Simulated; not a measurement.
# SnSe2 (P-3m1): from the cell to its phonons

Task: relax SnSe2 (P-3m1), then find its harmonic phonons.

Method: DFT PBEsol, scalar-relativistic, plane waves, PAW.

**Measured values to reproduce.**

“Temperature Dependent Excitonic Transition Energy and Enhanced Electron-Phonon Coupling in Layered Ternary SnS2-xSex Semiconductors with Fully Tunable Stoichiometry” (2021, pmc:8069899) reports for SnSe2, CdI2-type layered, by HRTEM (CVT-grown single crystal): lattice constant a 3.83 ± 0.02 Å [a from HRTEM images, limited precision; measurement temperature not stated]; lattice constant c 6.12 ± 0.02 Å [measurement temperature not stated].

For SnSe2, H1 hexagonal (CdI2-type, 1T) (commercial single crystal, neon medium, low pressure (value not stated), 300 K), “Unusual pressure-induced periodic lattice distortion in SnSe2” (2018, arxiv:1807.04993) gives, by Raman in diamond anvil cell, 488 nm excitation: Raman mode (Eg, approximate position in the low-pressure spectrum) about 120 cm⁻¹ [Rounded position in the low-pressure spectrum; exact pressure not stated, may not be …]; Raman mode (A1g, approximate position in the low-pressure spectrum) about 190 cm⁻¹ [Rounded position in the low-pressure spectrum; exact pressure not stated, may not be …].

## Step 1: The starting structure

It takes space group P-3m1 (No. 164, trigonal). Conventional cell: a = 3.811 Å, b = 3.811 Å, c = 6.136 Å, α = 90.00°, β = 90.00°, γ = 120.00°. Sn has 6 Se at 2.68 Å nearest. Se has 3 Sn at 2.68 Å nearest. Farther neighbours and most contacts between anions are not listed.

Structure file:

```cif
data_structure
_symmetry_space_group_name_H-M 'P-3m1'
_symmetry_Int_Tables_number 164
_cell_length_a 3.8110
_cell_length_b 3.8110
_cell_length_c 6.1360
_cell_angle_alpha 90.000
_cell_angle_beta 90.000
_cell_angle_gamma 120.000
_cell_volume 77.18
loop_
_atom_site_label
_atom_site_type_symbol
_atom_site_symmetry_multiplicity
_atom_site_Wyckoff_symbol
_atom_site_fract_x
_atom_site_fract_y
_atom_site_fract_z
_atom_site_occupancy
Sn1 Sn 1 a 0.00000 0.00000 0.00000 1
Se1 Se 2 d 0.33333 0.66667 0.24900 1
```

## Step 2: Bringing the structure to rest, k-mesh 9×9×4

Harmonic phonons are second derivatives at a point where the forces vanish, and they are wanted at zero stress, so atoms and cell are relaxed first.

The input, input.yaml:

```yaml
crystal:
  lattice:
    - [3.811, 0.0, 0.0]
    - [-1.9055, 3.3004228138, 0.0]
    - [0.0, 0.0, 6.136]
  atoms:
    - { symbol: Sn, position: [0.0, 0.0, 0.0] }
    - { symbol: Se, position: [0.3333333333, 0.6666666667, 0.249] }
    - { symbol: Se, position: [0.6666666667, 0.3333333333, 0.751] }
kpoints:
  mp_grid: { grid: [9, 9, 4] }
hamiltonian:
  xc: pbesol
scf:
  occupations: { method: gaussian, width: 0.02 }
output:
  forces: true
  stress: true
  eigenvalues: true
  write_density: true
  write_potential: true
  elf: true
  volumetric_format: npy
relax:
  adjacent_minimum: "off"
  f_tol: 0.005
  max_steps: 80
  cell: { stress_tol: 0.05 }
```

Run with:

```console
> dft run input.yaml --threads 4 --pin off --max-ram 14336MiB --backend cpu --events-out ev --progress --plain --runs-dir out
```

Numbers of over 12 decimals in the logs are rounded to 6 here.

Output:

```text
Engine: dft, aarch64-unknown-linux-gnu
Pseudopotentials: kind: paw
Pseudopotential: Sn, paw, valence charge 14, recommended cutoff 420 eV (normal), Sn.paw
Pseudopotential: Se, paw, valence charge 16, recommended cutoff 420 eV (normal), Se.paw
Functional definition: PBEsol
  exchange = pbesol_x
  correlation = pbesol_c
Crystal: 3 atoms, lattice volume = 77.178 Å³
Basis set: ecut = 420 eV, 1485 PW (Γ), exchange–correlation on 54×54×90 points (8 copies of the dense FFT grid, shifted against one another)
Bands: 28, of which v1, the nominal top of the filled ones, is band 23 counted from 1 (22 counted from 0)
Symmetry: 12 space group operations
Space group: P-3m1 (ITA 164), of the structure as read, at distance tolerance 4.3e-5 Å
k-points: 43 of 324
Non-local potential: Sn, projectors of the file, l = 0: 2, l = 1: 2, l = 2: 2, l = 3: 2
Non-local potential: Se, projectors of the file, l = 0: 2, l = 1: 2, l = 2: 3, l = 3: 1
PAW form: soft (Blöchl's): semilocal exchange-correlation on the pseudo side does not see the compensation charge
PAW frozen core: Sn, regenerated for the run's functional, and the local potential with it (the file was generated under x = pbe(κ = 0.804, μ = 0.219515), c = pbe(β = 0.066725))
PAW frozen core: Se, regenerated for the run's functional, and the local potential with it (the file was generated under x = pbe(κ = 0.804, μ = 0.219515), c = pbe(β = 0.066725))
PAW one-centre angular grid: Sn, 590 points (default); XC on 64 Gauss nodes
PAW one-centre angular grid: Se, 590 points (default); XC on 64 Gauss nodes
Initial density: superposition of atomic densities (neutral atoms: chi_scale 0, normalization atom), corrected by the library's trained network
Initial wavefunctions: pseudopotential atomic-orbital guess
Functional: x = pbesol(κ = 0.804, μ = 0.123457), c = pbesol(β = 0.046)
SCF iter   1: F=—  HF=-16799.186978 eV  |F-HF|=—  |Δ(HF+E_count)|=         —  Δρ=2.26e-3  dr2=3.69e-3  ethr=1.77e-3  ⟨swp⟩=6.9  Hψ=5428  notcnv=0
preconditioner: auto → Resta (q_TF=auto, 2.503 Å⁻¹)  ε∞=2.8  [insulator: Δε(μ)=0.701 eV  Ē_g=16.133 eV  σ=0.020 eV  W_gap=1.00  n_scr=22 (ndim 8)  ℏωp=21.6 eV  f_vac=0.080  D(μ)=0.00/eV (n_scr^D=0)  ε∞_Penn≈2.8]
SCF iter   2: F=—  HF=-16799.183914 eV  |F-HF|=—  |Δ(HF+E_count)|=   3.06e-3  Δρ=1.12e-3  dr2=8.55e-4  ethr=8.02e-6  ⟨swp⟩=3.0  Hψ=2710  notcnv=0  defer=43
SCF iter   3: F=—  HF=-16799.183874 eV  |F-HF|=—  |Δ(HF+E_count)|=   4.05e-5  Δρ=3.30e-4  dr2=6.88e-5  ethr=1.86e-6  ⟨swp⟩=2.0  Hψ=1893  notcnv=0  defer=43
SCF iter   4: F=—  HF=-16799.183892 eV  |F-HF|=—  |Δ(HF+E_count)|=   1.84e-5  Δρ=1.18e-4  dr2=1.14e-5  ethr=1.50e-7  ⟨swp⟩=2.0  Hψ=1714  notcnv=0  defer=43
SCF iter   5: F=—  HF=-16799.183900 eV  |F-HF|=—  |Δ(HF+E_count)|=   7.98e-6  Δρ=2.51e-5  dr2=8.10e-7  ethr=2.47e-8  ⟨swp⟩=2.0  Hψ=1437  notcnv=0  defer=43
SCF iter   6: F=—  HF=-16799.183901 eV  |F-HF|=—  |Δ(HF+E_count)|=   6.36e-7  Δρ=9.78e-6  dr2=1.05e-7  ethr=2.17e-10  ⟨swp⟩=13.0  Hψ=9962  notcnv=0
SCF iter   7: F=-16799.183901 eV  HF=-16799.183901 eV  |F-HF|=1.54e-8  |Δ(HF+E_count)|=   1.82e-7  Δρ=2.52e-6  dr2=6.63e-9  ethr=2.17e-10  ⟨swp⟩=9.7  Hψ=7427  notcnv=0
SCF 1 converged in 7 iterations: F = -16799.183901 eV  dr2 = 6.63e-9
  greatest PAW one-centre occupation: 1.000 electrons in one spin orbital (limit 2), on the Se atom at site 2 (counted from 0), in its partial waves of l = 2
relax step   1: F+E_penalty+E_count = -16799.18390085 eV  Δ(F+E_penalty+E_count) = +0.000e0 eV  max|allowed force component| = 6.035e-1 eV/Å  Δτ_max = 0.0000 Å  P = +2.501 GPa  Ω = 77.178 Å³  (7 SCF iters, dr2 threshold 1.00e-7 eV, accepted)
Crystal: 3 atoms, lattice volume = 76.246 Å³
Basis set: ecut = 420 eV, 1509 PW (Γ), exchange–correlation on 54×54×90 points (8 copies of the dense FFT grid, shifted against one another)
Initial density: handed on by an earlier stage of this run
Initial wavefunctions: those handed on with the density
iter 1 solved again at ethr=3.27e-4 eV; its pass at ethr=3.10e-3 eV (dr2=1.50e-1 eV) is discarded
SCF iter   1: F=—  HF=-16799.098231 eV  |F-HF|=—  |Δ(HF+E_count)|=         —  Δρ=1.22e-2  dr2=1.52e-1  ethr=3.27e-4  ⟨swp⟩=1.1  Hψ=6659  notcnv=0
preconditioner: auto → LDOS  [insulator: Δε(μ)=0.034 eV  Ē_g=15.742 eV  σ=0.020 eV  W_gap=0.75  n_scr=22 (ndim 8)  ℏωp=21.7 eV  f_vac=0.025  D(μ)=0.56/eV (n_scr^D=2)  ε∞_Penn≈2.9  β→1.0]
SCF iter   2: F=—  HF=-16799.115346 eV  |F-HF|=—  |Δ(HF+E_count)|=   1.71e-2  Δρ=9.94e-3  dr2=2.63e-1  ethr=3.27e-4  ⟨swp⟩=3.1  Hψ=2630  notcnv=0
SCF iter   3: F=—  HF=-16799.051404 eV  |F-HF|=—  |Δ(HF+E_count)|=   6.39e-2  Δρ=1.46e-3  dr2=5.80e-3  ethr=3.27e-4  ⟨swp⟩=3.3  Hψ=2293  notcnv=0  defer=28
SCF iter   4: F=—  HF=-16799.050455 eV  |F-HF|=—  |Δ(HF+E_count)|=   9.49e-4  Δρ=3.66e-4  dr2=5.53e-5  ethr=1.26e-5  ⟨swp⟩=2.0  Hψ=1595  notcnv=0  defer=35
SCF iter   5: F=—  HF=-16799.050497 eV  |F-HF|=—  |Δ(HF+E_count)|=   4.17e-5  Δρ=5.06e-5  dr2=1.97e-6  ethr=1.20e-7  ⟨swp⟩=2.7  Hψ=2135  notcnv=0  defer=35
SCF iter   6: F=-16799.050496 eV  HF=-16799.050496 eV  |F-HF|=2.12e-7  |Δ(HF+E_count)|=   1.79e-7  Δρ=1.37e-5  dr2=1.87e-7  ethr=6.52e-10  ⟨swp⟩=13.7  Hψ=11497  notcnv=0
SCF 2 converged in 6 iterations: F = -16799.050496 eV  dr2 = 1.87e-7
relax step   2: F+E_penalty+E_count = -16799.05049623 eV  Δ(F+E_penalty+E_count) = +1.334e-1 eV  max|allowed force component| = 1.082e0 eV/Å  Δτ_max = 0.1933 Å  P = -2.978 GPa  Ω = 76.246 Å³  energy of the carried Pulay correction = +2.417e-4 eV  (6 SCF iters, dr2 threshold 3.00e-7 eV, rejected (line search))
Crystal: 3 atoms, lattice volume = 77.458 Å³
iter 1 solved again at ethr=1.29e-4 eV; its pass at ethr=3.10e-3 eV (dr2=5.92e-2 eV) is discarded
SCF iter   1: F=—  HF=-16799.238661 eV  |F-HF|=—  |Δ(HF+E_count)|=         —  Δρ=7.71e-3  dr2=5.90e-2  ethr=1.29e-4  ⟨swp⟩=1.5  Hψ=6383  notcnv=0
preconditioner: auto → Resta (q_TF=auto, 2.501 Å⁻¹)  ε∞=2.8  [insulator: Δε(μ)=0.617 eV  Ē_g=15.944 eV  σ=0.020 eV  W_gap=1.00  n_scr=22 (ndim 8)  ℏωp=21.5 eV  f_vac=0.052  D(μ)=0.00/eV (n_scr^D=0)  ε∞_Penn≈2.8]
SCF iter   2: F=—  HF=-16799.222338 eV  |F-HF|=—  |Δ(HF+E_count)|=   1.63e-2  Δρ=3.54e-3  dr2=9.64e-3  ethr=1.28e-4  ⟨swp⟩=2.0  Hψ=1601  notcnv=0
SCF iter   3: F=—  HF=-16799.219574 eV  |F-HF|=—  |Δ(HF+E_count)|=   2.76e-3  Δρ=9.48e-4  dr2=9.53e-4  ethr=2.10e-5  ⟨swp⟩=2.0  Hψ=1758  notcnv=0
SCF iter   4: F=—  HF=-16799.219463 eV  |F-HF|=—  |Δ(HF+E_count)|=   1.11e-4  Δρ=2.95e-4  dr2=6.60e-5  ethr=2.07e-6  ⟨swp⟩=2.0  Hψ=2397  notcnv=0
SCF iter   5: F=—  HF=-16799.219460 eV  |F-HF|=—  |Δ(HF+E_count)|=   3.26e-6  Δρ=1.01e-4  dr2=8.26e-6  ethr=1.43e-7  ⟨swp⟩=2.0  Hψ=2193  notcnv=0
SCF iter   6: F=—  HF=-16799.219464 eV  |F-HF|=—  |Δ(HF+E_count)|=   3.75e-6  Δρ=2.50e-5  dr2=5.03e-7  ethr=1.80e-8  ⟨swp⟩=2.0  Hψ=2192  notcnv=0
SCF iter   7: F=—  HF=-16799.219465 eV  |F-HF|=—  |Δ(HF+E_count)|=   1.22e-6  Δρ=6.86e-6  dr2=3.02e-8  ethr=1.09e-9  ⟨swp⟩=2.0  Hψ=1763  notcnv=0
SCF iter   8: F=—  HF=-16799.219465 eV  |F-HF|=—  |Δ(HF+E_count)|=   2.26e-8  Δρ=1.23e-6  dr2=1.48e-9  ethr=6.56e-11  ⟨swp⟩=2.0  Hψ=1763  notcnv=0
SCF iter   9: F=—  HF=-16799.219465 eV  |F-HF|=—  |Δ(HF+E_count)|=   2.09e-9  Δρ=2.84e-7  dr2=9.25e-11  ethr=3.23e-12  ⟨swp⟩=2.0  Hψ=2193  notcnv=0
SCF iter  10: F=-16799.219465 eV  HF=-16799.219465 eV  |F-HF|=3.64e-12  |Δ(HF+E_count)|=  1.38e-10  Δρ=6.32e-8  dr2=4.72e-12  ethr=1.00e-12  ⟨swp⟩=6.0  Hψ=5557  notcnv=0
SCF 3 converged in 10 iterations: F = -16799.219465 eV  dr2 = 4.72e-12
relax step   3: F+E_penalty+E_count = -16799.21946487 eV  Δ(F+E_penalty+E_count) = -3.556e-2 eV  max|allowed force component| = 7.958e-2 eV/Å  Δτ_max = 0.0694 Å  P = -0.327 GPa  Ω = 77.458 Å³  energy of the carried Pulay correction = -7.199e-5 eV  (10 SCF iters, accepted)
[...]
relax step   4: F+E_penalty+E_count = -16799.22021778 eV  Δ(F+E_penalty+E_count) = -7.529e-4 eV  max|allowed force component| = 1.646e-4 eV/Å  Δτ_max = 0.0123 Å  P = -0.004 GPa  Ω = 77.571 Å³  energy of the carried Pulay correction = -1.011e-4 eV  (5 SCF iters, dr2 threshold 3.00e-7 eV, accepted)
Initial wavefunctions: pseudopotential atomic-orbital guess (no wavefunctions were taken with the density)
iter 1 solved again at ethr=1.37e-7 eV; its pass at ethr=3.10e-3 eV (dr2=6.31e-5 eV) is discarded
SCF iter   1: F=—  HF=-16799.219756 eV  |F-HF|=—  |Δ(HF+E_count)|=         —  Δρ=2.79e-4  dr2=1.36e-6  ethr=1.37e-7  ⟨swp⟩=3.1  Hψ=8334  notcnv=0
preconditioner: auto → Resta (q_TF=auto, 2.501 Å⁻¹)  ε∞=2.8  [insulator: Δε(μ)=0.599 eV  Ē_g=15.995 eV  σ=0.020 eV  W_gap=1.00  n_scr=22 (ndim 8)  ℏωp=21.5 eV  f_vac=0.055  D(μ)=0.00/eV (n_scr^D=0)  ε∞_Penn≈2.8]
SCF iter   2: F=—  HF=-16799.220171 eV  |F-HF|=—  |Δ(HF+E_count)|=   4.15e-4  Δρ=1.41e-4  dr2=3.47e-7  ethr=2.96e-9  ⟨swp⟩=2.0  Hψ=1513  notcnv=0
SCF iter   3: F=—  HF=-16799.220306 eV  |F-HF|=—  |Δ(HF+E_count)|=   1.36e-4  Δρ=8.45e-6  dr2=7.56e-9  ethr=7.55e-10  ⟨swp⟩=2.0  Hψ=1527  notcnv=0
SCF iter   4: F=—  HF=-16799.220307 eV  |F-HF|=—  |Δ(HF+E_count)|=   4.51e-7  Δρ=9.63e-7  dr2=1.29e-9  ethr=1.64e-11  ⟨swp⟩=2.0  Hψ=2193  notcnv=0
SCF iter   5: F=—  HF=-16799.220307 eV  |F-HF|=—  |Δ(HF+E_count)|=   1.40e-9  Δρ=4.59e-7  dr2=4.12e-10  ethr=2.79e-12  ⟨swp⟩=2.0  Hψ=2193  notcnv=0
SCF iter   6: F=—  HF=-16799.220307 eV  |F-HF|=—  |Δ(HF+E_count)|=  4.58e-10  Δρ=1.95e-7  dr2=5.52e-11  ethr=1.00e-12  ⟨swp⟩=2.3  Hψ=1704  notcnv=0
SCF iter   7: F=-16799.220307 eV  HF=-16799.220307 eV  |F-HF|=7.28e-12  |Δ(HF+E_count)|=  7.28e-11  Δρ=5.72e-8  dr2=5.88e-12  ethr=1.00e-12  ⟨swp⟩=6.0  Hψ=5027  notcnv=0
SCF 5 converged in 7 iterations: F = -16799.220307 eV  dr2 = 5.88e-12
relax step   5: F+E_penalty+E_count = -16799.22030688 eV  Δ(F+E_penalty+E_count) = -8.909e-5 eV  max|allowed force component| = 6.270e-5 eV/Å  Δτ_max = 0.0000 Å  P = -0.007 GPa  Ω = 77.571 Å³  stress off target by 2.09e-2 GPa  SCF on the basis re-selected at this cell (its energy is not comparable with the rows above)  (7 SCF iters)
basis re-selected at this cell: Δ(F+E_penalty+E_count) = -8.909e-5 eV, ΔP = -0.003 GPa vs the last step (what re-selecting the basis moved, of the pressure what is left beyond the Pulay correction that the steps carried, after the strain that the cell walked since its last selection, with what the two solves' SCF thresholds leave and, on support functions, any second-order correction that the steps lacked; it is no m [...]
SCF converged after 7 iterations
Free energy (F): -16799.220307 eV
Harris-Foulkes:  -16799.220307 eV  (|F-HF|=7.28e-12)
Internal energy: -16799.220307 eV  (E = F + TS)
E sigma→0 (E₀):  -16799.220307 eV
Fermi energy:    8.267898 eV
--- Per-component energies (eV) ---
  E_band       = -865.873580
  E_kinetic    = 424.818332
  E_local      = -5991.916252  (includes V_loc(G=0)·N_el)
  E_nonlocal   = -1214.411283
  E_hartree    = 3066.850117
  E_xc         = -584.550096
  E_vxc        = -291.713481  (∫ρ·V_xc dr)
  E_paw        = -7805.396462  (= ΣΔE_a)
  E_vpaw       = 73.649992  (= ΣTr[D̂ρ^β])
  E_aug_tail   = -0.001230  (compensation charges beyond the density's cutoff)
  E_ewald      = -4696.915174
  E_core_change = 2.301741  (= ΣΔE_core)
  E_smearing   = -0.000000  (= −TS)
  E_closure    = -0.000000  (closes the sum)
  Σ components = -16799.220307   (vs F -16799.220307, Δ=0.00e0)
--- Forces (eV/Å), atoms counted from 1 ---
  atom   1  Sn     0.00000000    -0.00000000     0.00000000
  atom   2  Se     0.00000000    -0.00000000     0.00006270
  atom   3  Se     0.00000000     0.00000000    -0.00006270
  max |Σ_I F_I| component: 9.25e-18 eV/Å
--- Stress (GPa, compression-positive) ---
       -0.020862       0.000000       0.000000
       -0.000000      -0.020862      -0.000000
        0.000000      -0.000000       0.020131
  P = ⅓ Tr σ = -0.0072 GPa (-0.072 kbar)
--- Band table (eV; the first three rows and the last of 43) ---
  k-point 0: bands = [... 19 lower, 7.3841, 7.6200, 7.6200, 7.8556, 8.8285, 10.9310, 12.5547, 12.5547, ... 1 higher]
  k-point 1: bands = [... 19 lower, 7.3082, 7.3082, 7.7325, 7.7325, 9.8042, 10.9179, 12.3961, 12.3961, ... 1 higher]
  k-point 2: bands = [... 19 lower, 7.2606, 7.2606, 7.8180, 7.8180, 10.4193, 10.8173, 12.2469, 12.2469, ... 1 higher]
  k-point 42: bands = [... 19 lower, 3.7721, 4.2369, 7.5686, 7.5686, 10.2409, 12.2741, 12.2741, 13.8089, ... 1 higher]
--- Relaxed structure (4 steps of the walk, 3 accepted, 1 SCFs on fresh bases) ---
  F+E_penalty+E_count = -16799.22030688 eV   max|allowed force component| = 6.270e-5 eV/Å   (the final SCF, on the basis selected at the relaxed cell)
  cell:  # Å, volume = 77.5715 Å³
    - [3.819176, 0, 1.4383342362829135e-18]
    - [-1.909588, 3.307503, -7.19167118141456e-19]
    - [2.3158275712049397e-18, 0, 6.140901]
  atoms:
    - { symbol: Sn, position: [0, 0, 0] }
    - { symbol: Se, position: [0.333333, 0.666667, 0.258308] }
    - { symbol: Se, position: [0.666667, 0.333333, 0.741692] }
```

It took 8.5 s on 4 threads of Arm Neoverse V1, shared host; peak memory 0.45 GiB; 32 s of CPU time.

The steps of the relaxation:

```
step  energy less that of the first step (eV)  largest force component (eV/Å)  pressure (GPa)  volume (Å³)
   1                                   0.0000                          0.6035            2.50        77.18
   2                                   0.1334                          1.0822           -2.98        76.25
   3                                  -0.0356                          0.0796           -0.33        77.46
   4                                  -0.0363                          0.0002            0.00        77.57
  5*                                  -0.0364                          0.0001           -0.01        77.57
```

Relaxation steps marked * repeat the geometry before them on a plane-wave basis chosen anew for their cell, so energy and pressure can jump there. Relaxation step 2 was tried and not accepted.

Forces are held to the 12 operations that the run works with; a distortion that breaks them can't arise in this run.

```
conventional cell, symmetrised  before  after  change
                         a (Å)   3.811  3.819  +0.2 %
                         b (Å)   3.811  3.819  +0.2 %
                         c (Å)   6.136  6.141  +0.1 %
              volume (Å³/atom)   25.73  25.86  +0.5 %
```

The atoms that moved most (Å, as changes of fractional coordinates times the final cell):

```
atom     dx     dy      dz  length
 Se3  0.000  0.000  -0.057   0.057
 Se2  0.000  0.000   0.057   0.057
```

The relaxed structure:

```
Sn Se
1.0
     3.81918    0.00000    0.00000
    -1.90959    3.30750    0.00000
     0.00000    0.00000    6.14090
Sn Se
1 2
Direct
  0.00000 0.00000 0.00000
  0.33333 0.66667 0.25831
  0.66667 0.33333 0.74169
```

Numbers from this step:

| Quantity | Value |
| --- | --- |
| pressure | -0.007198 GPa |
| gap on the k-mesh | 0.5986 eV |
| volume per atom | 25.86 Å³ |
| direct gap on mesh | 0.9729 eV |

Electrostatic potential energy in the ac plane at fractional y = 0.000, with atoms of Sn within 0.2 Å of it. With pseudopotentials it is smooth inside the atoms' cores, unlike the true potential.

Values in eV, 22 rows by 14 columns, each cell a mean:
```
 25  22  -1  -9   1   8  10  11  10   6  -2  -9   8  24
 12   4  -9  -6   4   9  10  10  10   7   2  -8  -6   7
 -9  -9  -6   2   7   9   9   9   9   8   6   0  -8  -9
 -2   0   4   7   9   9   8   8   8   9   8   6   2  -1
  7   7   9   9   9   8   7   6   7   8   9   9   8   7
 11  11  11  11  10   8   6   5   7   9  10  11  11  11
 12  12  12  12  11   9   7   7   8   9  11  12  12  12
 13  13  13  12  12  10  10   9  10  11  12  12  13  13
 13  13  13  13  12  12  11  11  11  12  13  13  13  13
 13  13  13  13  13  13  12  12  13  13  13  13  13  13
 13  13  13  13  13  13  13  13  13  13  13  13  13  13
 13  13  13  13  13  13  13  13  13  13  13  13  13  13
 13  13  13  13  13  12  12  12  12  12  13  13  13  13
 13  13  13  12  12  11  10  10  10  11  12  13  13  13
 12  12  12  12  11   9   8   8   8  10  11  12  12  12
 11  11  11  11  10   8   6   6   7   9  10  11  11  11
  8   9  10  10   9   8   6   5   7   8  10  10   9   9
  1   2   5   8   9   8   8   7   8   9   9   7   4   2
 -9  -8  -3   4   7   9   9   9   9   9   7   2  -5  -9
  3  -3  -9  -4   5   9  10  10  10   8   3  -6  -9  -1
 25  20  -3  -9   2   8  10  11  10   7  -2 -10   4  22
 25  25   4 -10   0   8  10  11  10   6  -4  -9  13  25
```
Columns run along a (3.8 Å; values clipped at the 3rd and 97th percentile), rows up along c (6.1 Å). Atoms in or near the plane, at fractional coordinates: Sn at (0.00, 0.00).

ELF in the ac plane at fractional y = 0.000, with atoms of Sn within 0.2 Å of it. It is the smooth field of the valence electrons, not physical close to the nuclei.

Values, 22 rows by 14 columns, each cell a mean:
```
0.01 0.03 0.16 0.27 0.26 0.25 0.19 0.17 0.21 0.26 0.26 0.26 0.11 0.02
0.08 0.13 0.24 0.27 0.30 0.34 0.32 0.30 0.32 0.33 0.29 0.27 0.21 0.12
0.25 0.26 0.27 0.30 0.40 0.48 0.50 0.50 0.50 0.46 0.37 0.29 0.27 0.26
0.25 0.25 0.28 0.37 0.50 0.60 0.62 0.62 0.62 0.57 0.47 0.34 0.26 0.25
0.21 0.22 0.28 0.40 0.55 0.65 0.67 0.67 0.67 0.62 0.51 0.35 0.25 0.22
0.12 0.13 0.21 0.36 0.55 0.66 0.70 0.71 0.69 0.64 0.50 0.31 0.17 0.13
0.06 0.07 0.14 0.31 0.52 0.66 0.70 0.71 0.70 0.62 0.46 0.25 0.11 0.07
0.03 0.04 0.09 0.23 0.43 0.60 0.66 0.68 0.65 0.55 0.37 0.18 0.06 0.03
0.01 0.02 0.05 0.13 0.27 0.41 0.48 0.51 0.47 0.37 0.23 0.10 0.04 0.02
0.01 0.01 0.03 0.06 0.11 0.16 0.20 0.21 0.19 0.14 0.09 0.05 0.02 0.01
0.01 0.01 0.02 0.03 0.04 0.06 0.07 0.07 0.07 0.05 0.04 0.02 0.01 0.01
0.01 0.01 0.02 0.04 0.07 0.10 0.12 0.13 0.12 0.09 0.06 0.03 0.02 0.01
0.01 0.02 0.04 0.11 0.22 0.34 0.41 0.43 0.40 0.30 0.19 0.09 0.03 0.02
0.02 0.03 0.08 0.20 0.40 0.56 0.63 0.65 0.62 0.52 0.34 0.16 0.06 0.03
0.04 0.06 0.13 0.29 0.50 0.65 0.70 0.71 0.69 0.61 0.44 0.23 0.09 0.05
0.10 0.12 0.19 0.35 0.54 0.67 0.70 0.71 0.70 0.64 0.49 0.30 0.16 0.11
0.19 0.20 0.26 0.39 0.55 0.66 0.68 0.69 0.68 0.63 0.51 0.34 0.23 0.19
0.24 0.25 0.28 0.38 0.52 0.61 0.64 0.64 0.63 0.59 0.48 0.35 0.26 0.24
0.27 0.27 0.27 0.32 0.44 0.52 0.54 0.55 0.54 0.50 0.40 0.30 0.27 0.27
0.14 0.18 0.26 0.28 0.33 0.38 0.37 0.37 0.38 0.37 0.31 0.27 0.24 0.17
0.01 0.04 0.18 0.27 0.27 0.26 0.22 0.19 0.23 0.27 0.27 0.26 0.13 0.03
0.00 0.01 0.13 0.27 0.25 0.22 0.16 0.13 0.17 0.24 0.26 0.24 0.07 0.01
```
Columns run along a (3.8 Å), rows up along c (6.1 Å). Atoms in or near the plane, at fractional coordinates: Sn at (0.00, 0.00).

[end of part 1 of 2]

[Logs are printed without paths, hosts, clocks, repeated set-up lines and the standing remarks that a program may print on its own settings, such as how far it seeks lower states.]

[Hosts, paths, dates, database ids (printed as entryN), source tags and the programs' standing remarks are cut or masked in the printed files.]
